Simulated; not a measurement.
**HfNCl (layers cut from the bulk crystal): band edges against the vacuum level**

Aim: where the band edges of HfNCl (layers cut from the bulk crystal) lie below the vacuum, level by level.

Program: an electronic-structure code. Level of theory: density functionals and G0W0, plane waves, PAW, Coulomb interaction cut off across the vacuum. Results are calculated unless marked as measured.

### 1. Starting point

The cell holds 6 atoms: 2 Cl, 2 Hf and 2 N. Cell: a = 3.575 Å, b = 3.575 Å, c = 35.700 Å, α = 90.0°, β = 90.0°, γ = 120.0°. It derives from HfNCl. Vacuum lies along c.

The structure was relaxed with PBE-D3(BJ). In the band run's own cell and settings the largest force is 0.10 eV/Å. The runs that relaxed it are not among those shown. Spin-orbit coupling is left out unless a step names it. The Coulomb interaction is cut off across the vacuum.

### 2. PBE, 6×6×1 mesh

The cheap functional maps the bands first; the places of the edges decide which points the dearer methods must see.

This step: DFT, PBE, plane waves, PAW; PAW set soft_1.

File input.yaml:

```yaml
crystal:
  lattice:
    - [3.5745666342, 0.0, 0.0]
    - [-1.7872833171, 3.0956655128, 0.0]
    - [0.0, 0.0, 35.7]
  atoms:
    - { symbol: Cl, position: [0.6085988833, 0.3914011167, 0.4126051116] }
    - { symbol: Hf, position: [0.9419322167, 0.0580677833, 0.4633982481] }
    - { symbol: "N", position: [0.27526555, 0.72473445, 0.4759285467] }
    - { symbol: "N", position: [0.9419322167, 0.0580677833, 0.5240714533] }
    - { symbol: Hf, position: [0.27526555, 0.72473445, 0.5366017519] }
    - { symbol: Cl, position: [0.6085988833, 0.3914011167, 0.5873948884] }
  periodic: [true, true, false]
kpoints:
  mp_grid: { grid: [6, 6, 1] }
  band_path:
    path:
      - [0, 0, 0]
      - [0.5, 0, 0]
      - [0.3333333333333, 0.3333333333333, 0]
      - [0, 0, 0]
    npoints: 10
hamiltonian:
  xc: pbe
  pseudopotentials: { kind: paw, paw: { folder: soft_1 } }
scf:
  occupations: { method: fermi_dirac, width: 0.02 }
  n_extra_bands: 6
output:
  eigenvalues: true
  forces: true
  stress: true
  write_density: true
  write_potential: true
  elf: true
  volumetric_format: npy
```

Launch:

```sh
dft run input.yaml --threads 4 --pin off --max-ram 17510MiB --backend cpu --events-out ev --progress --plain --runs-dir out
```

Numbers of over 12 decimals in the logs are rounded to 6 here.

Output:

```text
scf.n_extra_bands = 6 over 38 filled bands (N_el = 76.0): the run solves 44 bands
Engine: dft, aarch64-unknown-linux-gnu
Pseudopotentials: kind: paw
Pseudopotential: Cl, paw, valence charge 7, recommended cutoff 420 eV (normal), soft_1/Cl.paw
Pseudopotential: Hf, paw, valence charge 26, recommended cutoff 420 eV (normal), soft_1/Hf.paw
Pseudopotential: N, paw, valence charge 5, recommended cutoff 420 eV (normal), soft_1/N.paw
Functional definition: PBE
  parameter kappa = 0.804
  parameter beta = 0.066725
  exchange = pbe_x(kappa = kappa, mu = beta*pi^2/3)
  correlation = pbe_c(beta = beta)
Crystal: 6 atoms, lattice volume = 395.044 Å³
Basis set: ecut = 420 eV, 7613 PW (Γ), exchange–correlation on 48×48×480 points (8 copies of the dense FFT grid, shifted against one another)
Bands: 44, of which v1, the nominal top of the filled ones, is band 38 counted from 1 (37 counted from 0)
Symmetry: 12 space group operations
Space group: P-3m1 (ITA 164), of the structure as read, at distance tolerance 7.3e-5 Å
k-points: 7 of 36
Non-local potential: Cl, projectors of the file, l = 0: 2, l = 1: 2, l = 2: 1
Non-local potential: Hf, projectors of the file, l = 0: 3, l = 1: 2, l = 2: 2, l = 3: 3
Non-local potential: N, projectors of the file, l = 0: 2, l = 1: 2, l = 2: 1
PAW form: soft (Blöchl's): semilocal exchange-correlation on the pseudo side does not see the compensation charge
PAW one-centre angular grid: Cl, 110 points (default); XC on 64 Gauss nodes
PAW one-centre angular grid: Hf, 590 points (default); XC on 64 Gauss nodes
PAW one-centre angular grid: N, 110 points (default); XC on 64 Gauss nodes
Initial density: superposition of atomic densities (neutral atoms: chi_scale 0, normalization atom)
Initial wavefunctions: pseudopotential atomic-orbital guess
Functional: x = pbe(κ = 0.804, μ = 0.219515), c = pbe(β = 0.066725)
SCF iter   1: F=—  HF=-34389.671643 eV  |F-HF|=—  |Δ(HF+E_count)|=         —  Δρ=7.14e-2  dr2=2.79e1  ethr=3.10e-3  ⟨swp⟩=11.6  Hψ=1864  notcnv=0
preconditioner: auto → Resta (q_TF=auto, 2.073 Å⁻¹)  ε∞=2.0  [insulator: Δε(μ)=2.887 eV  Ē_g=16.246 eV  σ=0.020 eV  W_gap=1.00  n_scr=52 (ndim 8)  ℏωp=15.9 eV  f_vac=0.739  D(μ)=0.00/eV (n_scr^D=0)  ε∞_Penn≈2.0  vacuum switching on, ρ_ref=1.9e-2 e/Å³]
SCF iter   2: F=—  HF=-34383.575756 eV  |F-HF|=—  |Δ(HF+E_count)|=    6.10e0  Δρ=4.10e-2  dr2=5.81e0  ethr=3.10e-3  ⟨swp⟩=5.1  Hψ=945  notcnv=0  defer=12
SCF iter   3: F=—  HF=-34382.370285 eV  |F-HF|=—  |Δ(HF+E_count)|=    1.21e0  Δρ=1.14e-2  dr2=3.94e-1  ethr=3.10e-3  ⟨swp⟩=3.7  Hψ=802  notcnv=0  defer=11
SCF iter   4: F=—  HF=-34382.347832 eV  |F-HF|=—  |Δ(HF+E_count)|=   2.25e-2  Δρ=3.58e-3  dr2=9.80e-2  ethr=5.19e-4  ⟨swp⟩=3.7  Hψ=619  notcnv=0  defer=11
SCF iter   5: F=—  HF=-34382.336262 eV  |F-HF|=—  |Δ(HF+E_count)|=   1.16e-2  Δρ=1.29e-3  dr2=9.17e-3  ethr=1.29e-4  ⟨swp⟩=4.6  Hψ=686  notcnv=0  defer=11
SCF iter   6: F=—  HF=-34382.333347 eV  |F-HF|=—  |Δ(HF+E_count)|=   2.91e-3  Δρ=5.20e-4  dr2=1.33e-3  ethr=1.21e-5  ⟨swp⟩=3.4  Hψ=801  notcnv=0  defer=11
SCF iter   7: F=—  HF=-34382.333261 eV  |F-HF|=—  |Δ(HF+E_count)|=   8.60e-5  Δρ=3.04e-4  dr2=6.52e-4  ethr=1.75e-6  ⟨swp⟩=2.9  Hψ=687  notcnv=0  defer=11
SCF iter   8: F=—  HF=-34382.333135 eV  |F-HF|=—  |Δ(HF+E_count)|=   1.26e-4  Δρ=9.61e-5  dr2=5.18e-5  ethr=8.58e-7  ⟨swp⟩=2.9  Hψ=587  notcnv=0  defer=11
SCF iter   9: F=—  HF=-34382.333264 eV  |F-HF|=—  |Δ(HF+E_count)|=   1.29e-4  Δρ=1.57e-5  dr2=9.28e-7  ethr=6.82e-8  ⟨swp⟩=3.4  Hψ=733  notcnv=0  defer=11
SCF iter  10: F=-34382.333264 eV  HF=-34382.333264 eV  |F-HF|=1.31e-8  |Δ(HF+E_count)|=   9.58e-8  Δρ=5.08e-6  dr2=6.36e-8  ethr=1.32e-10  ⟨swp⟩=28.1  Hψ=4611  notcnv=0
SCF 1 converged in 10 iterations: F = -34382.333264 eV  dr2 = 6.36e-8
[...]
NSCF: frozen V_eff on 31 k-points
SCF converged after 10 iterations
Free energy (F): -34382.333264 eV
Harris-Foulkes:  -34382.333264 eV  (|F-HF|=1.31e-8)
Internal energy: -34382.333264 eV  (E = F + TS)
E sigma→0 (E₀):  -34382.333264 eV
Fermi energy:    -5.528271 eV
--- Per-component energies (eV) ---
  E_band       = -1586.220050
  E_kinetic    = 1377.309953
  E_local      = -338379.075381  (includes V_loc(G=0)·N_el)
  E_nonlocal   = 256.054080
  E_hartree    = 168111.032264
  E_xc         = -867.722890
  E_vxc        = -894.477880  (∫ρ·V_xc dr)
  E_paw        = -16971.247476  (= ΣΔE_a)
  E_vpaw       = -168.099283  (= ΣTr[D̂ρ^β])
  E_aug_tail   = 0.002032  (compensation charges beyond the density's cutoff)
  E_ewald      = 152091.314154
  E_smearing   = -0.000000  (= −TS)
  E_closure    = -0.000000  (closes the sum)
  Σ components = -34382.333264   (vs F -34382.333264, Δ=0.00e0)
--- Forces (eV/Å), atoms counted from 1 ---
  atom   1  Cl     0.00000000    -0.00000000    -0.09664519
  atom   2  Hf     0.00000000    -0.00000000    -0.07326777
  atom   3  N      0.00000000     0.00000000    -0.02404244
  atom   4  N     -0.00000000    -0.00000000     0.02404244
  atom   5  Hf     0.00000000     0.00000000     0.07326777
  atom   6  Cl    -0.00000000     0.00000000     0.09664519
  max |Σ_I F_I| component: 3.70e-17 eV/Å
--- 2D stress c σ (N/m, compression-positive) ---
        2.123264       0.000000       0.000000
        0.000000       2.123264       0.000000
        0.000000       0.000000       0.000000
  P = ½ c Tr σ = 2.1233 N/m
--- Band table (eV; the first three rows and the last of 7) ---
  k-point 0: bands = [... 34 lower, -7.9932, -7.9464, -7.9464, -6.7068, -3.1974, -3.1974, -2.7175, -2.0834, ... 2 higher]
  k-point 1: bands = [... 34 lower, -8.3624, -8.3298, -7.9856, -6.8453, -3.0339, -3.0186, -2.4751, -1.8679, ... 2 higher]
  k-point 2: bands = [... 34 lower, -8.6345, -8.1818, -7.8216, -7.2131, -2.6826, -2.6552, -2.0884, -1.4986, ... 2 higher]
  k-point 6: bands = [... 34 lower, -8.8953, -7.9924, -7.9924, -6.8753, -4.3360, -3.1445, -1.3778, -1.3778, ... 2 higher]
```

Wall time 5.5 s (4 threads of Arm Neoverse V2, shared host); peak memory 0.81 GiB; 21 s of CPU time.

Reading the cycles: dr2 is the Hartree energy of the density residual (eV), the measure of convergence; HF is the Harris–Foulkes estimate of the energy, which meets the free energy F at convergence.

Numbers from this step:

| Item | Value |
| --- | --- |
| filled bands | 38 |
| gap | 2.369 eV |
| valence top at | k = (0.050, 0.000, 0.000) |
| conduction bottom at | K |
| least direct gap | 2.539 eV |
| cell height | 35.7 Å |
| thickness between outer atoms | 6.240 Å |
| ionisation potential (top face) | 6.705 eV |
| electron affinity (top face) | 4.336 eV |

The gap is indirect, with the least direct gap 0.17 eV higher.

Planar mean of the electrostatic potential energy against height above the sheet's middle:

```
height above the sheet's middle (Å)  planar mean of the electrostatic potential energy (eV)
                               -6.5                                                 -5.6e-4
                               -6.0                                                -0.00256
                               -5.5                                                 -0.0126
                               -5.0                                                 -0.0696
                               -4.5                                                  -0.377
                               -4.0                                                   -2.10
                               -3.5                                                   -8.40
                               -3.0                                                   -11.0
                               -2.5                                                   -8.75
                               -2.0                                                   -10.6
                               -1.5                                                   -15.5
                               -1.0                                                   -19.3
                               -0.5                                                   -12.4
                                0.0                                                   -5.41
                                0.5                                                   -12.4
                                1.0                                                   -19.3
                                1.5                                                   -15.5
                                2.0                                                   -10.6
                                2.5                                                   -8.75
                                3.0                                                   -11.0
                                3.5                                                   -8.40
                                4.0                                                   -2.10
                                4.5                                                  -0.377
                                5.0                                                 -0.0696
                                5.5                                                 -0.0126
                                6.0                                                -0.00256
                                6.5                                                 -5.6e-4
```

### 3. r2SCAN, 9×9×1 mesh

r2SCAN sits between gradient functionals and hybrids in what it does to gaps, at little more than semilocal cost.

This step: DFT, r2SCAN, plane waves, PAW; PAW set soft_1.

input.yaml, the sections that differ from step 2:

```yaml
kpoints:
  mp_grid: { grid: [9, 9, 1] }
  band_path:
    path:
      - [0.0, 0.0, 0.0]
      - [0.5, 0.0, 0.0]
      - [0.3333333333, 0.3333333333, 0.0]
      - [0.05, 0.0, 0.0]
    npoints: 1
hamiltonian:
  xc: r2scan
  pseudopotentials: { kind: paw, paw: { folder: soft_1 } }
scf:
  occupations: { method: fixed }
  n_extra_bands: 6
# crystal, output: as in step 2
```

Output:

```text
[...]
Crystal: 6 atoms, lattice volume = 395.044 Å³
Basis set: ecut = 500 eV, 10151 PW (Γ), exchange–correlation on 108×108×1080 points (64 copies of the dense FFT grid, shifted against one another)
Bands: 44, of which v1, the nominal top of the filled ones, is band 38 counted from 1 (37 counted from 0)
Symmetry: 12 space group operations
[...]
k-points: 12 of 81
[...]
SCF iter   1: F=—  HF=-34423.103367 eV  |F-HF|=—  |Δ(HF+E_count)|=         —  Δρ=6.82e-2  dr2=2.56e1  dr2_τ=2.35e0  ethr=3.10e-3  ⟨swp⟩=6.9  Hψ=2552  notcnv=0  defer=48
[...]
SCF iter  10: F=-34416.983918 eV  HF=-34416.983918 eV  |F-HF|=8.70e-9  |Δ(HF+E_count)|=   1.38e-7  Δρ=2.36e-6  dr2=2.74e-8  dr2_τ=1.35e-9  ethr=1.32e-10  ⟨swp⟩=32.0  Hψ=8043  notcnv=0
SCF 1 converged in 10 iterations: F = -34416.983918 eV  dr2 = 2.74e-8
[...]
NSCF: frozen V_eff on 4 k-points
[...]
atom   1  Cl     0.00000000    -0.00000000     0.04647964
  atom   2  Hf    -0.00000000    -0.00000000     0.03990755
  atom   3  N      0.00000000     0.00000000     0.03665695
  atom   4  N     -0.00000000    -0.00000000    -0.03665695
  atom   5  Hf     0.00000000     0.00000000    -0.03990755
  atom   6  Cl    -0.00000000     0.00000000    -0.04647964
  max |Σ_I F_I| component: 1.62e-17 eV/Å
--- 2D stress c σ (N/m, compression-positive) ---
       -0.161435       0.000000       0.000000
        0.000000      -0.161435       0.000000
        0.000000       0.000000       0.000000
  P = ½ c Tr σ = -0.1614 N/m
--- Band table (eV; the first three rows and the last of 12) ---
  k-point 0: bands = [... 34 lower, -8.3828, -8.3472, -8.3472, -6.9710, -3.0814, -3.0814, -2.5966, -1.9616, ... 2 higher]
  k-point 1: bands = [... 34 lower, -8.6170, -8.5708, -8.3435, -7.0228, -2.9980, -2.9880, -2.5290, -1.8559, ... 2 higher]
  k-point 2: bands = [... 34 lower, -8.8854, -8.6931, -8.3892, -7.2874, -2.8044, -2.7954, -2.1559, -1.6142, ... 2 higher]
  k-point 11: bands = [... 34 lower, -9.2788, -8.3483, -8.3483, -7.2033, -4.3133, -3.0657, -1.2334, -1.2334, ... 2 higher]
[key lines of the parts left out:]
SCF converged after 10 iterations
Free energy (F): -34416.983918 eV
Fermi energy:    -6.970979 eV
```

Wall time 14 s (4 threads); peak memory 1.6 GiB; 53 s of CPU time.

Numbers from this step:

* gap: 2.658 eV
* valence top at: Γ
* conduction bottom at: K
* least direct gap: 2.890 eV
* cell height: 35.7 Å
* thickness between outer atoms: 6.240 Å
* ionisation potential (top face): 6.971 eV
* electron affinity (top face): 4.313 eV

The gap stands +0.29 eV against PBE.

### 4. HSE06, 6×6×1 mesh

HSE06 mixes in a quarter of exact exchange at short range. Exchange couples all pairs of k points, which makes a full band path dear, so levels are read on the mesh and at chosen points.

This step: DFT, HSE06, plane waves, PAW; PAW set soft_1.

Edit input.yaml of step 3 so:

```diff
@@ -14,3 +14,3 @@
 kpoints:
-  mp_grid: { grid: [9, 9, 1] }
+  mp_grid: { grid: [6, 6, 1] }
   band_path:
@@ -23,3 +23,3 @@
 hamiltonian:
-  xc: r2scan
+  xc: hse06
   pseudopotentials: { kind: paw, paw: { folder: soft_1 } }
@@ -28,9 +28,4 @@
   n_extra_bands: 6
+  convergence: { dr2_threshold: 1.0e-10 }
 output:
   eigenvalues: true
-  forces: true
-  stress: true
-  write_density: true
-  write_potential: true
-  elf: true
-  volumetric_format: npy
```

Output:

```text
[...]
davidson cushion auto → on  (no smearing: the cushion is to keep the highest requested band from converging to the state above it; pin scf.eigensolver.cushion to override)
Crystal: 6 atoms, lattice volume = 395.044 Å³
Basis set: ecut = 420 eV, 7613 PW (Γ)
Bands: 44, of which v1, the nominal top of the filled ones, is band 38 counted from 1 (37 counted from 0)
Symmetry: 12 space group operations
[...]
k-points: 7 of 36
[...]
k-point 0: bands = [... 34 lower, -8.9285, -8.8986, -8.8986, -7.4370, -2.7102, -2.7102, -2.4427, -1.4942, ... 2 higher]
  k-point 1: bands = [... 34 lower, -9.2987, -9.2889, -8.9215, -7.6108, -2.5887, -2.5340, -2.0270, -1.2586, ... 2 higher]
  k-point 2: bands = [... 34 lower, -9.5987, -9.1020, -8.7067, -8.0366, -2.2319, -2.1499, -1.5918, -0.8568, ... 2 higher]
  k-point 6: bands = [... 34 lower, -9.8980, -8.9084, -8.9084, -7.7026, -4.0591, -2.7177, -0.7911, -0.7911, ... 2 higher]
  the weakly bound empty levels are not read free of the cell's end (exact_exchange)
[key lines of the parts left out:]
Free energy (F): -34384.503743 eV
Fermi energy:    -7.437041 eV
```

Run time: 1.9 min. Hardware: 4 threads; peak memory 6.4 GiB; 7 min of CPU time.

Numbers from this step:

- gap: 3.378 eV
- valence top at: Γ
- conduction bottom at: K
- least direct gap: 3.644 eV
- ionisation potential (top face): 7.437 eV
- electron affinity (top face): 4.059 eV

The gap stands +1.01 eV against PBE.

### 5. PBE0, 6×6×1 mesh

PBE0 differs from HSE06 by long-range exchange, so the pair shows what that tail is worth.

This step: DFT, PBE0, plane waves, PAW; PAW set soft_1.

Edit input.yaml of step 4 so:

```diff
@@ -23,3 +23,3 @@
 hamiltonian:
-  xc: hse06
+  xc: pbe0
   pseudopotentials: { kind: paw, paw: { folder: soft_1 } }
@@ -28,4 +28,7 @@
   n_extra_bands: 6
-  convergence: { dr2_threshold: 1.0e-10 }
 output:
   eigenvalues: true
+  write_density: true
+  write_potential: true
+  elf: true
+  volumetric_format: npy
```

Output:

```text
[...]
Crystal: 6 atoms, lattice volume = 395.044 Å³
Basis set: ecut = 420 eV, 7613 PW (Γ)
Bands: 44, of which v1, the nominal top of the filled ones, is band 38 counted from 1 (37 counted from 0)
Symmetry: 12 space group operations
[...]
k-points: 7 of 36
[...]
SCF iter   8: F=-34382.337006 eV  HF=-34382.337145 eV  |F-HF|=1.39e-4  |Δ(HF+E_count)|=   2.24e-4  Δρ=1.53e-4  dr2=1.64e-4  ethr=1.62e-6  ⟨swp⟩=3.1  Hψ=711  notcnv=0
[...]
k-point 0: bands = [... 34 lower, -9.3187, -9.2885, -9.2885, -7.8115, -2.3455, -2.3455, -2.0992, -1.1185, ... 2 higher]
  k-point 1: bands = [... 34 lower, -9.6933, -9.6842, -9.3114, -7.9905, -2.2264, -2.1673, -1.6638, -0.8808, ... 2 higher]
  k-point 2: bands = [... 34 lower, -9.9979, -9.4950, -9.0968, -8.4227, -1.8647, -1.7798, -1.2205, -0.4768, ... 2 higher]
  k-point 6: bands = [... 34 lower, -10.2929, -9.3013, -9.3013, -8.0913, -3.7062, -2.3572, -0.4139, -0.4139, ... 2 higher]
  the weakly bound empty levels are not read free of the cell's end (exact_exchange)
[key lines of the parts left out:]
Free energy (F): -34380.442309 eV
Fermi energy:    -7.811456 eV
```

It took 2 min on 4 threads; peak memory 6.3 GiB.

This step gave:

```
gap                             : 4.105 eV
valence top at                  : Γ
conduction bottom at            : K
least direct gap                : 4.385 eV
ionisation potential (top face) : 7.811 eV
electron affinity (top face)    : 3.706 eV
```

The gap stands +1.74 eV against PBE.

### 6. G0W0@PBE, 115 bands, 6×6×1 mesh

Now the one-shot GW correction: screening in the RPA, then the self-energy of the levels asked for. This step takes PAW set soft_1 files.

This step: G0W0 on PBE, plane waves, PAW; PAW set soft_1.

Edit input.yaml of step 5 so:

```diff
@@ -15,11 +15,4 @@
   mp_grid: { grid: [6, 6, 1] }
-  band_path:
-    path:
-      - [0.0, 0.0, 0.0]
-      - [0.5, 0.0, 0.0]
-      - [0.3333333333, 0.3333333333, 0.0]
-      - [0.05, 0.0, 0.0]
-    npoints: 1
 hamiltonian:
-  xc: pbe0
+  xc: pbe
   pseudopotentials: { kind: paw, paw: { folder: soft_1 } }
@@ -27,8 +20,7 @@
   occupations: { method: fixed }
-  n_extra_bands: 6
-output:
-  eigenvalues: true
-  write_density: true
-  write_potential: true
-  elf: true
-  volumetric_format: npy
+gw:
+  n_empty_bands: 77
+  ecut_chi: 19.5
+  qp_bands: [v2, c2]
+  qp_kpoints: band_edges
+  screening: { model: contour_deformation }
```

Output:

```text
[...]
Crystal: 6 atoms, lattice volume = 395.044 Å³
Basis set: ecut = 420 eV, 7613 PW (Γ)
Bands: 46, of which v1, the nominal top of the filled ones, is band 38 counted from 1 (37 counted from 0)
Symmetry: 12 space group operations
[...]
k-points: 7 of 36
[...]
1    40     -3.0185   -11.4412    -3.7581   -16.9657  0.8098    -1.2005    -1.2522  root
[...]
6    37     -7.9924   -21.6172     3.4161   -17.9082  0.7887    -8.2867    -8.2853  root
     6    38     -6.8753   -22.3422     3.3078   -18.9496  0.8022    -6.9602    -6.9601  root
     6    39     -4.3360   -11.7482    -3.0266   -16.2631  0.8209    -2.8210    -2.8477  root
     6    40     -3.1445   -11.1111    -3.6228   -16.3974  0.8137    -1.4368    -1.4809  root
[key lines of the parts left out:]
SCF converged after 10 iterations
Free energy (F): -34382.333239 eV
Fermi energy:    -6.706743 eV
```

It took 29 s on 4 threads; peak memory 0.87 GiB.

This step gave:

- bands summed: 115
- plane waves in the screening matrix: 91
- G0W0 gap on the mesh: 3.993 eV
- k of the valence top: 0, 0, 0
- k of the conduction bottom: 0.3333, 0.3333, 0
- starting gap on the mesh: 2.371 eV
- least direct G0W0 gap on the computed points: 4.112 eV

The gap on the mesh goes from 2.37 eV to 3.99 eV, a correction of +1.62 eV. Between the two edge states, bare exchange in place of the xc potential would open the gap by 7.53 eV, and correlation takes back 5.90 eV.

[end of part 1 of 2]

[Paths, hosts, dates, memory and timing lines, banners, echoed tables and standing remarks are left out of the program output.]

[Logs are printed without paths, hosts, clocks, repeated set-up lines and the standing remarks that a program may print on its own settings, such as how far it seeks lower states.]

[Runs of the session that timed out or met a known fault of the program may be left out.]

[Cells called generated may have been cut or substituted from an entry of the Crystallography Open Database or the Materials Project.]

[Hosts, paths, dates, database ids (printed as entryN), source tags and the programs' standing remarks are cut or masked in the printed files.]
